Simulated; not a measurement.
# V_Rh in MgRh2O4 (Fd-3m), charge +1

Aim: the structure, spin and electronic states of V_Rh in MgRh2O4 (Fd-3m) with charge +1. The model is a cell of 56 host atoms with 1 Rh taken out.

Method: plane-wave PAW DFT, PBEsol; relaxation and single points of a defect supercell at fixed charge in a uniform background.

## (1) The starting structure

The cell holds 55 atoms: 8 Mg, 15 Rh and 32 O. Cell: a = 8.527 Å, b = 8.527 Å, c = 8.527 Å, α = 90.0°, β = 90.0°, γ = 90.0°. It derives from MgRh2O4 (space group Fd-3m). Nearest the centre at fractional (0.375, 0.125, 0.375): O41 at 2.04 Å, O44 at 2.04 Å, O54 at 2.04 Å, O36 at 2.04 Å, O28 at 2.04 Å, O32 at 2.04 Å, Rh10 at 3.01 Å, Rh16 at 3.01 Å. The cell carries charge +1.

The host's dielectric constants go in as inputs: 7.23 for the electrons alone, 10.77 with the ions, computed on the host (DFPT, PBEsol).

The cell's shortest repeat is 8.5 Å.

## (2) Geometry, PBEsol

Each atom starts 0.05 Å or so off its site in a random direction: a symmetric start keeps its symmetry, and would miss off-centre moves and Jahn–Teller distortions. Forces are taken at the zone centre alone. The cell holds 1 electron fewer than the neutral one, with a uniform background that keeps it neutral on the whole.

A first try with fixed occupations did not converge (60 cycles in all, 14 s). This run has a Fermi–Dirac width of 0.01 eV.

Input file qp1.relax_smeared/input.yaml:

```yaml
crystal:
  lattice:
    - [8.52662362, 0.0, 0.0]
    - [0.0, 8.52662362, 0.0]
    - [0.0, 0.0, 8.52662362]
  atoms:
    - { symbol: Mg, position: [0.25, 0.25, 0.75] }
    - { symbol: Mg, position: [0.25, 0.75, 0.25] }
    - { symbol: Mg, position: [0.75, 0.25, 0.25] }
    - { symbol: Mg, position: [0.75, 0.75, 0.75] }
    - { symbol: Mg, position: [0.0, 0.0, 0.5] }
    - { symbol: Mg, position: [0.0, 0.5, 0.0] }
    - { symbol: Mg, position: [0.5, 0.0, 0.0] }
    - { symbol: Mg, position: [0.5, 0.5, 0.5] }
    - { symbol: Rh, position: [0.375, 0.375, 0.125] }
    - { symbol: Rh, position: [0.375, 0.875, 0.625] }
    - { symbol: Rh, position: [0.875, 0.375, 0.625] }
    - { symbol: Rh, position: [0.875, 0.875, 0.125] }
    - { symbol: Rh, position: [0.375, 0.625, 0.875] }
    - { symbol: Rh, position: [0.875, 0.125, 0.875] }
    - { symbol: Rh, position: [0.875, 0.625, 0.375] }
    - { symbol: Rh, position: [0.125, 0.375, 0.375] }
    - { symbol: Rh, position: [0.125, 0.875, 0.875] }
    - { symbol: Rh, position: [0.625, 0.375, 0.875] }
    - { symbol: Rh, position: [0.625, 0.875, 0.375] }
    - { symbol: Rh, position: [0.125, 0.125, 0.125] }
    - { symbol: Rh, position: [0.125, 0.625, 0.625] }
    - { symbol: Rh, position: [0.625, 0.125, 0.625] }
    - { symbol: Rh, position: [0.625, 0.625, 0.125] }
    - { symbol: O, position: [0.11403531, 0.38596469, 0.61403531] }
    - { symbol: O, position: [0.11403531, 0.88596469, 0.11403531] }
    - { symbol: O, position: [0.61403531, 0.38596469, 0.11403531] }
    - { symbol: O, position: [0.61403531, 0.88596469, 0.61403531] }
    - { symbol: O, position: [0.13596469, 0.13596469, 0.36403531] }
    - { symbol: O, position: [0.13596469, 0.63596469, 0.86403531] }
    - { symbol: O, position: [0.63596469, 0.13596469, 0.86403531] }
    - { symbol: O, position: [0.63596469, 0.63596469, 0.36403531] }
    - { symbol: O, position: [0.36403531, 0.36403531, 0.36403531] }
    - { symbol: O, position: [0.36403531, 0.86403531, 0.86403531] }
    - { symbol: O, position: [0.86403531, 0.36403531, 0.86403531] }
    - { symbol: O, position: [0.86403531, 0.86403531, 0.36403531] }
    - { symbol: O, position: [0.36403531, 0.13596469, 0.13596469] }
    - { symbol: O, position: [0.36403531, 0.63596469, 0.63596469] }
    - { symbol: O, position: [0.86403531, 0.13596469, 0.63596469] }
    - { symbol: O, position: [0.86403531, 0.63596469, 0.13596469] }
    - { symbol: O, position: [0.38596469, 0.38596469, 0.88596469] }
    - { symbol: O, position: [0.38596469, 0.88596469, 0.38596469] }
    - { symbol: O, position: [0.88596469, 0.38596469, 0.38596469] }
    - { symbol: O, position: [0.88596469, 0.88596469, 0.88596469] }
    - { symbol: O, position: [0.38596469, 0.11403531, 0.61403531] }
    - { symbol: O, position: [0.38596469, 0.61403531, 0.11403531] }
    - { symbol: O, position: [0.88596469, 0.11403531, 0.11403531] }
    - { symbol: O, position: [0.88596469, 0.61403531, 0.61403531] }
    - { symbol: O, position: [0.13596469, 0.36403531, 0.13596469] }
    - { symbol: O, position: [0.13596469, 0.86403531, 0.63596469] }
    - { symbol: O, position: [0.63596469, 0.36403531, 0.63596469] }
    - { symbol: O, position: [0.63596469, 0.86403531, 0.13596469] }
    - { symbol: O, position: [0.11403531, 0.11403531, 0.88596469] }
    - { symbol: O, position: [0.11403531, 0.61403531, 0.38596469] }
    - { symbol: O, position: [0.61403531, 0.11403531, 0.38596469] }
    - { symbol: O, position: [0.61403531, 0.61403531, 0.88596469] }
  host:
    repeats: [1, 1, 1]
    atoms:
      - { symbol: Mg, position: [0.25, 0.25, 0.75] }
      - { symbol: Mg, position: [0.25, 0.75, 0.25] }
      # ... 54 more atoms of the perfect host
total_charge: 1
basis:
  ecutwfc: 420
  xc_grid: 2
hamiltonian:
  xc: pbesol
kpoints:
  mp_grid: { grid: [1, 1, 1] }
scf:
  occupations: { method: fermi_dirac, width: 0.01 }
  max_iter: 60
output:
  forces: true
  charged_corrections:
    epsilon: 7.23
    static_epsilon: 10.77
    defect_position: [0.375, 0.125, 0.375]
relax:
  f_tol: 0.02
  max_steps: 80
  random_displacement: { amplitude: 0.05, seed: 7331 }
checkpoint:
  write: "../qp1.relax_smeared.run"
  compress: false
  write_wavefunctions: true
  write_every: 100000
```

On the command line:

```sh
$ dft run input.yaml --threads 4 --pin off --max-ram 6594MiB --backend cpu --events-out ev --progress --plain --runs-dir out
```

Numbers of over 12 decimals in the logs are rounded to 6 here.

What it wrote:

```text
[... repeated set-up lines and file paths are left out, and long positions are rounded to six places ...]
Engine: dft, aarch64-unknown-linux-gnu
Pseudopotentials: kind: paw
Pseudopotential: Mg, paw, valence charge 10, recommended cutoff 420 eV (normal), Mg.paw
Pseudopotential: Rh, paw, valence charge 17, recommended cutoff 420 eV (normal), Rh.paw
Pseudopotential: O, paw, valence charge 6, recommended cutoff 420 eV (normal), O.paw
Functional definition: PBEsol
  exchange = pbesol_x
  correlation = pbesol_c
Crystal: 55 atoms, lattice volume = 619.914 Å³
Basis set: ecut = 420 eV, 12149 PW (Γ), exchange–correlation on 120×120×120 points (8 copies of the dense FFT grid, shifted against one another)
Bands: 318, of which v1, the nominal top of the filled ones, is band 263 counted from 1 (262 counted from 0)
Symmetry: 1 space group operations
k-points: 1
Non-local potential: Mg, projectors of the file, l = 0: 3, l = 1: 2, l = 2: 1
Non-local potential: Rh, projectors of the file, l = 0: 3, l = 1: 2, l = 2: 2, l = 3: 1
Non-local potential: O, projectors of the file, l = 0: 2, l = 1: 2, l = 2: 1
PAW form: soft (Blöchl's): semilocal exchange-correlation on the pseudo side does not see the compensation charge
PAW frozen core: Mg, regenerated for the run's functional, and the local potential with it (the file was generated under x = pbe(κ = 0.804, μ = 0.219515), c = pbe(β = 0.066725))
PAW frozen core: Rh, regenerated for the run's functional, and the local potential with it (the file was generated under x = pbe(κ = 0.804, μ = 0.219515), c = pbe(β = 0.066725))
PAW frozen core: O, regenerated for the run's functional, and the local potential with it (the file was generated under x = pbe(κ = 0.804, μ = 0.219515), c = pbe(β = 0.066725))
PAW one-centre angular grid: Mg, 110 points (default); XC on 64 Gauss nodes
PAW one-centre angular grid: Rh, 590 points (default); XC on 64 Gauss nodes
PAW one-centre angular grid: O, 110 points (default); XC on 64 Gauss nodes
Initial density: superposition of atomic densities (neutral atoms scaled as one to the charged cell's electrons: chi_scale 0, normalization atom), corrected by the library's trained network
Initial wavefunctions: pseudopotential atomic-orbital guess
Functional: x = pbesol(κ = 0.804, μ = 0.123457), c = pbesol(β = 0.046)
SCF iter   1: F=—  HF=-128322.242353 eV  |F-HF|=—  |Δ(HF+E_count)|=         —  Δρ=2.54e-2  dr2=4.80e0  ethr=1.77e-3  ⟨swp⟩=6.0  Hψ=1025  notcnv=0  defer=44
preconditioner: auto → LDOS  [insulator: Δε(μ)=0.032 eV  Ē_g=10.502 eV  σ=0.010 eV  W_gap=0.66  n_scr=178 (ndim 8)  ℏωp=27.6 eV  f_vac=0.081  D(μ)=63.72/eV (n_scr^D=846)  ε∞_Penn≈7.9  β→1.0]
SCF iter   2: F=—  HF=-128321.946378 eV  |F-HF|=—  |Δ(HF+E_count)|=   2.96e-1  Δρ=2.34e-2  dr2=2.81e0  ethr=9.13e-4  ⟨swp⟩=2.0  Hψ=373  notcnv=0  defer=47
SCF iter   3: F=—  HF=-128321.816937 eV  |F-HF|=—  |Δ(HF+E_count)|=   1.29e-1  Δρ=1.01e-2  dr2=7.98e-1  ethr=5.33e-4  ⟨swp⟩=2.0  Hψ=278  notcnv=0  defer=47
SCF iter   4: F=—  HF=-128321.796172 eV  |F-HF|=—  |Δ(HF+E_count)|=   2.08e-2  Δρ=7.57e-3  dr2=3.75e-1  ethr=1.52e-4  ⟨swp⟩=2.0  Hψ=278  notcnv=0  defer=47
SCF iter   5: F=—  HF=-128321.778963 eV  |F-HF|=—  |Δ(HF+E_count)|=   1.72e-2  Δρ=2.93e-3  dr2=4.70e-2  ethr=7.14e-5  ⟨swp⟩=2.0  Hψ=278  notcnv=0  defer=47
SCF iter   6: F=—  HF=-128321.778025 eV  |F-HF|=—  |Δ(HF+E_count)|=   9.37e-4  Δρ=1.92e-3  dr2=3.13e-2  ethr=8.94e-6  ⟨swp⟩=2.0  Hψ=278  notcnv=0  defer=47
SCF iter   7: F=—  HF=-128321.777535 eV  |F-HF|=—  |Δ(HF+E_count)|=   4.91e-4  Δρ=1.39e-3  dr2=1.77e-2  ethr=5.95e-6  ⟨swp⟩=1.0  Hψ=271  notcnv=0  defer=47
SCF iter   8: F=—  HF=-128321.777035 eV  |F-HF|=—  |Δ(HF+E_count)|=   5.00e-4  Δρ=1.17e-3  dr2=1.04e-2  ethr=3.37e-6  ⟨swp⟩=1.0  Hψ=271  notcnv=0  defer=47
SCF iter   9: F=—  HF=-128321.776473 eV  |F-HF|=—  |Δ(HF+E_count)|=   5.62e-4  Δρ=6.83e-4  dr2=3.53e-3  ethr=1.97e-6  ⟨swp⟩=1.0  Hψ=271  notcnv=0  defer=47
SCF iter  10: F=—  HF=-128321.774809 eV  |F-HF|=—  |Δ(HF+E_count)|=   1.66e-3  Δρ=4.42e-4  dr2=1.56e-3  ethr=6.70e-7  ⟨swp⟩=1.0  Hψ=318  notcnv=0  defer=47
SCF iter  11: F=—  HF=-128321.774752 eV  |F-HF|=—  |Δ(HF+E_count)|=   5.65e-5  Δρ=2.91e-4  dr2=7.46e-4  ethr=2.97e-7  ⟨swp⟩=1.0  Hψ=271  notcnv=0  defer=47
SCF iter  12: F=—  HF=-128321.774723 eV  |F-HF|=—  |Δ(HF+E_count)|=   2.97e-5  Δρ=2.38e-4  dr2=3.65e-4  ethr=1.42e-7  ⟨swp⟩=1.0  Hψ=271  notcnv=0  defer=47
SCF iter  13: F=—  HF=-128321.774702 eV  |F-HF|=—  |Δ(HF+E_count)|=   2.09e-5  Δρ=1.50e-4  dr2=1.50e-4  ethr=6.95e-8  ⟨swp⟩=1.0  Hψ=271  notcnv=0  defer=47
SCF iter  14: F=—  HF=-128321.774697 eV  |F-HF|=—  |Δ(HF+E_count)|=   4.98e-6  Δρ=9.80e-5  dr2=7.99e-5  ethr=2.84e-8  ⟨swp⟩=1.0  Hψ=271  notcnv=0  defer=47
SCF iter  15: F=—  HF=-128321.774694 eV  |F-HF|=—  |Δ(HF+E_count)|=   2.64e-6  Δρ=7.38e-5  dr2=4.67e-5  ethr=1.52e-8  ⟨swp⟩=1.0  Hψ=271  notcnv=0  defer=47
SCF iter  16: F=—  HF=-128321.774693 eV  |F-HF|=—  |Δ(HF+E_count)|=   1.08e-6  Δρ=5.49e-5  dr2=2.62e-5  ethr=8.88e-9  ⟨swp⟩=1.0  Hψ=271  notcnv=0  defer=47
SCF iter  17: F=—  HF=-128321.774692 eV  |F-HF|=—  |Δ(HF+E_count)|=   7.43e-7  Δρ=4.21e-5  dr2=1.43e-5  ethr=4.98e-9  ⟨swp⟩=1.0  Hψ=271  notcnv=0  defer=47
SCF iter  18: F=-128321.774686 eV  HF=-128321.774692 eV  |F-HF|=5.98e-6  |Δ(HF+E_count)|=   4.15e-7  Δρ=2.88e-5  dr2=7.00e-6  ethr=1.90e-9  ⟨swp⟩=3.0  Hψ=717  notcnv=0
SCF 1 converged in 18 iterations: F = -128321.774686 eV  dr2 = 7.00e-6
  greatest PAW one-centre occupation: 1.000 electrons in one spin orbital (limit 2), on the Mg atom at site 5 (counted from 0), in its partial waves of l = 0
relax step   1: F+E_penalty+E_count = -128321.77468595 eV  Δ(F+E_penalty+E_count) = +0.000e0 eV  max|allowed force component| = 3.384e0 eV/Å  Δτ_max = 0.0000 Å  (18 SCF iters, dr2 threshold 1.00e-5 eV, accepted)
[... the SCF cycles and remarks between the steps are left out from here to the last step ...]
relax step   2: F+E_penalty+E_count = -128324.27714261 eV  Δ(F+E_penalty+E_count) = -2.502e0 eV  max|allowed force component| = 1.134e0 eV/Å  Δτ_max = 0.1950 Å  (12 SCF iters, dr2 threshold 1.00e-4 eV, accepted)
relax step   3: F+E_penalty+E_count = -128324.69150383 eV  Δ(F+E_penalty+E_count) = -4.144e-1 eV  max|allowed force component| = 5.159e-1 eV/Å  Δτ_max = 0.1791 Å  (10 SCF iters, dr2 threshold 8.04e-5 eV, accepted)
relax step   4: F+E_penalty+E_count = -128324.77493861 eV  Δ(F+E_penalty+E_count) = -8.343e-2 eV  max|allowed force component| = 8.902e-2 eV/Å  Δτ_max = 0.0399 Å  (9 SCF iters, dr2 threshold 2.99e-5 eV, accepted)
[...]
relax step  14: F+E_penalty+E_count = -128324.78065186 eV  Δ(F+E_penalty+E_count) = +1.543e-3 eV  max|allowed force component| = 4.887e-2 eV/Å  Δτ_max = 0.0185 Å  (14 SCF iters, rejected (line search))
relax step  15: F+E_penalty+E_count = -128324.78244738 eV  Δ(F+E_penalty+E_count) = -2.529e-4 eV  max|allowed force component| = 7.275e-3 eV/Å  Δτ_max = 0.0033 Å  (15 SCF iters, accepted)
relax step  16: F+E_penalty+E_count = -128324.77559475 eV  Δ(F+E_penalty+E_count) = +6.853e-3 eV  max|allowed force component| = 7.995e-2 eV/Å  Δτ_max = 0.0248 Å  (14 SCF iters, rejected (line search))
relax step  17: F+E_penalty+E_count = -128324.78262272 eV  Δ(F+E_penalty+E_count) = -1.753e-4 eV  max|allowed force component| = 1.092e-2 eV/Å  Δτ_max = 0.0022 Å  (15 SCF iters, accepted)
relax step  18: F+E_penalty+E_count = -128324.78280132 eV  Δ(F+E_penalty+E_count) = -1.786e-4 eV  max|allowed force component| = 2.348e-2 eV/Å  Δτ_max = 0.0123 Å  (13 SCF iters, accepted)
relax step  19: F+E_penalty+E_count = -128324.77383381 eV  Δ(F+E_penalty+E_count) = +8.968e-3 eV  max|allowed force component| = 1.351e-1 eV/Å  Δτ_max = 0.0188 Å  (13 SCF iters, dr2 threshold 5.51e-7 eV, rejected (line search))
relax step  20: F+E_penalty+E_count = -128324.78338214 eV  Δ(F+E_penalty+E_count) = -5.808e-4 eV  max|allowed force component| = 1.482e-2 eV/Å  Δτ_max = 0.0058 Å  (13 SCF iters, accepted)
relax step  21: F+E_penalty+E_count = -128324.78359573 eV  Δ(F+E_penalty+E_count) = -2.136e-4 eV  max|allowed force component| = 2.663e-2 eV/Å  Δτ_max = 0.0040 Å  (12 SCF iters, accepted)
SCF iter   1: F=—  HF=-128324.785358 eV  |F-HF|=—  |Δ(HF+E_count)|=         —  Δρ=1.37e-3  dr2=5.26e-3  ethr=8.03e-6  ⟨swp⟩=4.0  Hψ=633  notcnv=0  defer=47
SCF iter   2: F=—  HF=-128324.785223 eV  |F-HF|=—  |Δ(HF+E_count)|=   1.35e-4  Δρ=9.25e-4  dr2=2.22e-3  ethr=1.00e-6  ⟨swp⟩=2.0  Hψ=591  notcnv=0  defer=47
SCF iter   3: F=—  HF=-128324.784904 eV  |F-HF|=—  |Δ(HF+E_count)|=   3.19e-4  Δρ=2.92e-4  dr2=6.38e-4  ethr=4.22e-7  ⟨swp⟩=2.0  Hψ=522  notcnv=0  defer=47
SCF iter   4: F=—  HF=-128324.784849 eV  |F-HF|=—  |Δ(HF+E_count)|=   5.44e-5  Δρ=1.28e-4  dr2=1.77e-4  ethr=1.21e-7  ⟨swp⟩=1.0  Hψ=271  notcnv=0  defer=47
SCF iter   5: F=—  HF=-128324.784934 eV  |F-HF|=—  |Δ(HF+E_count)|=   8.53e-5  Δρ=6.04e-5  dr2=4.59e-5  ethr=3.37e-8  ⟨swp⟩=1.0  Hψ=271  notcnv=0  defer=47
SCF iter   6: F=—  HF=-128324.783705 eV  |F-HF|=—  |Δ(HF+E_count)|=   1.23e-3  Δρ=3.30e-5  dr2=1.13e-5  ethr=8.73e-9  ⟨swp⟩=2.0  Hψ=408  notcnv=0  defer=47
SCF iter   7: F=—  HF=-128324.783704 eV  |F-HF|=—  |Δ(HF+E_count)|=   4.48e-7  Δρ=1.97e-5  dr2=3.68e-6  ethr=2.16e-9  ⟨swp⟩=1.0  Hψ=271  notcnv=0  defer=47
SCF iter   8: F=—  HF=-128324.783704 eV  |F-HF|=—  |Δ(HF+E_count)|=   1.34e-7  Δρ=1.11e-5  dr2=1.10e-6  ethr=6.99e-10  ⟨swp⟩=1.0  Hψ=271  notcnv=0  defer=47
SCF iter   9: F=—  HF=-128324.783704 eV  |F-HF|=—  |Δ(HF+E_count)|=   2.49e-8  Δρ=6.29e-6  dr2=3.35e-7  ethr=2.09e-10  ⟨swp⟩=1.0  Hψ=271  notcnv=0  defer=47
SCF iter  10: F=—  HF=-128324.783704 eV  |F-HF|=—  |Δ(HF+E_count)|=   1.96e-8  Δρ=4.07e-6  dr2=1.58e-7  ethr=6.36e-11  ⟨swp⟩=1.0  Hψ=271  notcnv=0  defer=47
SCF iter  11: F=-128324.783704 eV  HF=-128324.783704 eV  |F-HF|=6.05e-8  |Δ(HF+E_count)|=   8.41e-9  Δρ=2.92e-6  dr2=6.95e-8  ethr=1.90e-11  ⟨swp⟩=3.0  Hψ=808  notcnv=0
SCF 22 converged in 11 iterations: F = -128324.783704 eV  dr2 = 6.95e-8
relax step  22: F+E_penalty+E_count = -128324.78370423 eV  Δ(F+E_penalty+E_count) = -1.085e-4 eV  max|allowed force component| = 7.441e-3 eV/Å  Δτ_max = 0.0029 Å  (11 SCF iters, accepted)
NSCF: frozen V_eff on 1 k-points
the band table was solved once a step of the walk had ended and its energy, with any forces and stress, was formed, with the checks that follow a solve (1162 applications of the Hamiltonian). They found nothing against the state; [...]
SCF converged after 11 iterations
Free energy (F): -128324.783704 eV
Harris-Foulkes:  -128324.783704 eV  (|F-HF|=6.05e-8)
Internal energy: -128324.767791 eV  (E = F + TS)
E sigma→0 (E₀):  -128324.775747 eV
Entropy (-TS):   -0.015914 eV (-0.289 meV/atom)
Fermi energy:    11.418669 eV
--- Per-component energies (eV) ---
  E_band       = -5998.482251
  E_kinetic    = 14769.292817
  E_local      = -59625.908368  (includes V_loc(G=0)·N_el)
  E_nonlocal   = 7671.608891
  E_hartree    = 22011.824158
  E_xc         = -5839.100828
  E_vxc        = -7418.713511  (∫ρ·V_xc dr)
  E_paw        = -59976.912382  (= ΣΔE_a)
  E_vpaw       = -5418.505983  (= ΣTr[D̂ρ^β])
  E_aug_tail   = 0.095298  (compensation charges beyond the density's cutoff)
  E_ewald      = -47341.410484
  E_core_change = 5.743107  (= ΣΔE_core)
  E_smearing   = -0.015914  (= −TS)
  E_closure    = -0.000000  (closes the sum)
  E_deformation_potential = 18.072507  (in the stress; not in F)
  Σ components = -128324.783704   (vs F -128324.783704, Δ=0.00e0)
--- Forces (eV/Å), atoms counted from 1 ---
  atom   1  Mg    -0.00144097     0.00060168     0.00149858
  atom   2  Mg    -0.00066412    -0.00274581    -0.00065831
  [... 7 atoms left out ...]
  atom  10  Rh     0.00593234     0.00118445    -0.00098619
  [... 5 atoms left out ...]
  atom  16  Rh    -0.00143141    -0.00613123    -0.00744062
  [... 2 atoms left out ...]
  atom  19  Rh    -0.00000009    -0.00149037    -0.00419550
  atom  20  Rh    -0.00180038     0.00513254     0.00584637
  [... 7 atoms left out ...]
  atom  28  O     -0.00011522     0.00161313     0.00013254
  [... 3 atoms left out ...]
  atom  32  O      0.00053053    -0.00190371    -0.00383977
  [... 3 atoms left out ...]
  atom  36  O      0.00040436     0.00338607     0.00138878
  [... 4 atoms left out ...]
  atom  41  O     -0.00171999     0.00123966     0.00315830
  [... 2 atoms left out ...]
  atom  44  O     -0.00175043    -0.00288390    -0.00100161
  [... 9 atoms left out ...]
  atom  54  O     -0.00221109    -0.00104028     0.00155393
  [... 1 atom left out ...]
  max |Σ_I F_I| component: 7.87e-6 eV/Å
--- Charged-cell corrections in eV (Makov–Payne, q = +1.000 e, ε = 10.770) ---
  F (periodic)     = -128324.783704  (uncorrected; the corrections below are reported, never added to it)
  E_corr1          = +0.222451  (monopole, q²α_M/2εL)
  F Makov-Payne    = -128324.561253  (F + E_corr1; no measured alignment; for a localised charge, not one spread in a band: unchecked)
  no potential alignment in this run, which stands beside a crystal: run the host's input off dft write-host-input, and read the two finished runs by dft place-levels (neither reads a slab, a wire or a sheet, whose cell leaves a vacuum)
--- Band table (eV) ---
  k-point 0: bands = ["-67.6997", "-67.6953", "-67.6563", "-67.6513", [... 310 left out ...] "19.0185", "19.7585", "19.7610", "19.8223"]
--- Relaxed structure (22 steps of the walk, 17 accepted, 0 SCFs on fresh bases) ---
  F+E_penalty+E_count = -128324.78370423 eV   max|allowed force component| = 7.441e-3 eV/Å
  atoms:
    - { symbol: Mg, position: [0.253141, 0.247629, 0.751113] }
    - { symbol: Mg, position: [0.253167, 0.747686, 0.251130] }
    [... 7 atoms left out ...]
    - { symbol: Rh, position: [0.375539, 0.878438, 0.620276] }
    [... 5 atoms left out ...]
    - { symbol: Rh, position: [0.126475, 0.373683, 0.373374] }
    [... 2 atoms left out ...]
    - { symbol: Rh, position: [0.624694, 0.875050, 0.375345] }
    - { symbol: Rh, position: [0.126561, 0.125402, 0.125162] }
    [... 7 atoms left out ...]
    - { symbol: O, position: [0.112928, 0.146524, 0.352303] }
    [... 3 atoms left out ...]
    - { symbol: O, position: [0.352858, 0.390186, 0.353462] }
    [... 3 atoms left out ...]
    - { symbol: O, position: [0.352932, 0.145306, 0.108601] }
    [... 4 atoms left out ...]
    - { symbol: O, position: [0.398241, 0.859048, 0.394962] }
    [... 2 atoms left out ...]
    - { symbol: O, position: [0.398171, 0.103741, 0.639686] }
    [... 9 atoms left out ...]
    - { symbol: O, position: [0.639030, 0.102014, 0.396635] }
    [... 1 atom left out ...]
```

Run time: 1.8 min. Hardware: 4 threads of Arm Neoverse V2, shared host; peak memory 0.95 GiB.

[end of part 1 of 2]

[Logs are printed without paths, hosts, clocks, repeated set-up lines and the standing remarks that a program may print on its own settings, such as how far it seeks lower states.]

[Hosts, paths, dates, database ids (printed as entryN), source tags and the programs' standing remarks are cut or masked in the printed files.]

[A defect's name tells the site on which it was built; relaxed atoms can leave that site.]

[For some hosts the program warned that the k-mesh of the response run may be too coarse for force constants and the static dielectric constant; such warnings are not shown here.]
